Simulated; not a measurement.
The crystal is LiBH4 (P6_3mc).

```xyz
12
Lattice="4.2028 0.0000 0.0000 -2.1014 3.6397 0.0000 0.0000 0.0000 7.4201" Properties=species:S:1:pos:R:3 pbc="T T T"
Li    0.0000    2.4265    0.8456
Li    2.1014    1.2132    4.5556
B     0.0000    2.4265    3.9742
B     2.1014    1.2132    0.2641
H     0.0000    2.4265    2.7549
H     2.1014    1.2132    6.4650
H     0.0000    1.2751    4.3881
H     0.9971    3.0022    4.3881
H    -0.9971    3.0022    4.3881
H     2.1014    2.3646    0.6781
H     1.1042    0.6375    0.6781
H     3.0985    0.6375    0.6781
```

The cell and positions are those that the Materials Project relaxed with its own functionals (PBE, PBE+U or r2SCAN), kept fixed. PAW set soft_2, made with PBE.

Gaps computed with an electronic-structure code without a self-energy: PBE 6.80 eV, r2SCAN 7.23 eV and PBE0 8.80 eV.

Question: Estimate the G0W0@PBE gap with 6×6×2 mesh, 473 empty bands, screening to 150 eV, default PAW files.

About 9.71 eV: on its mesh the run moves the gap from 6.83 eV by +2.91 eV, and the mesh misses the edges by 0.03 eV. Among the scalar-relativistic levels given, PBE0 is nearest (−0.91 eV). Bands and cutoff are finite, so the gap is not at the basis limit. The miss can reach some tenths of an eV and take either sign; the mesh is an error of its own. The 6×6×2 mesh is coarse for this cell (its supercell is 15 Å along the shortest edge). The RPA ε∞ on it, from the PBE start, is 2.13 and 2.27; such meshes misread the long-range screening, most where the gap is narrow.

Measured cost of this study's runs, whether or not they are used above (LiBH4, 12 atoms), all on 1 × NVIDIA H100 80GB HBM3 (shared by up to 3 runs) with 3 threads of AMD EPYC 7R13 (Zen 3), shared host:

| run | level | k-mesh | cutoff | empty bands | screening cutoff | frequencies | wall time |
| --- | --- | --- | --- | --- | --- | --- | --- |
| SCF and bands | PBE | 6×6×4 | 420 eV | – | – | – | 10 s |
| G0W0 | PBE | 6×6×2 | 420 eV | 473 | 150 eV | contour deformation | 22 s |
| SCF and bands | r2SCAN | 6×6×4 | 500 eV | – | – | – | 5.3 s |
| SCF and bands | PBE0 | 6×6×2 | 420 eV | – | – | – | 18 s |

[Paths, hosts, dates, memory and timing lines, banners, echoed tables and standing remarks are left out of the program output.]

[Logs are printed without paths, hosts, clocks, repeated set-up lines and the standing remarks that a program may print on its own settings, such as how far it seeks lower states.]

[Runs of the session that timed out or met a known fault of the program may be left out.]

[Cells called generated may have been cut or substituted from an entry of the Crystallography Open Database or the Materials Project.]

[Hosts, paths, dates, database ids (printed as entryN), source tags and the programs' standing remarks are cut or masked in the printed files.]
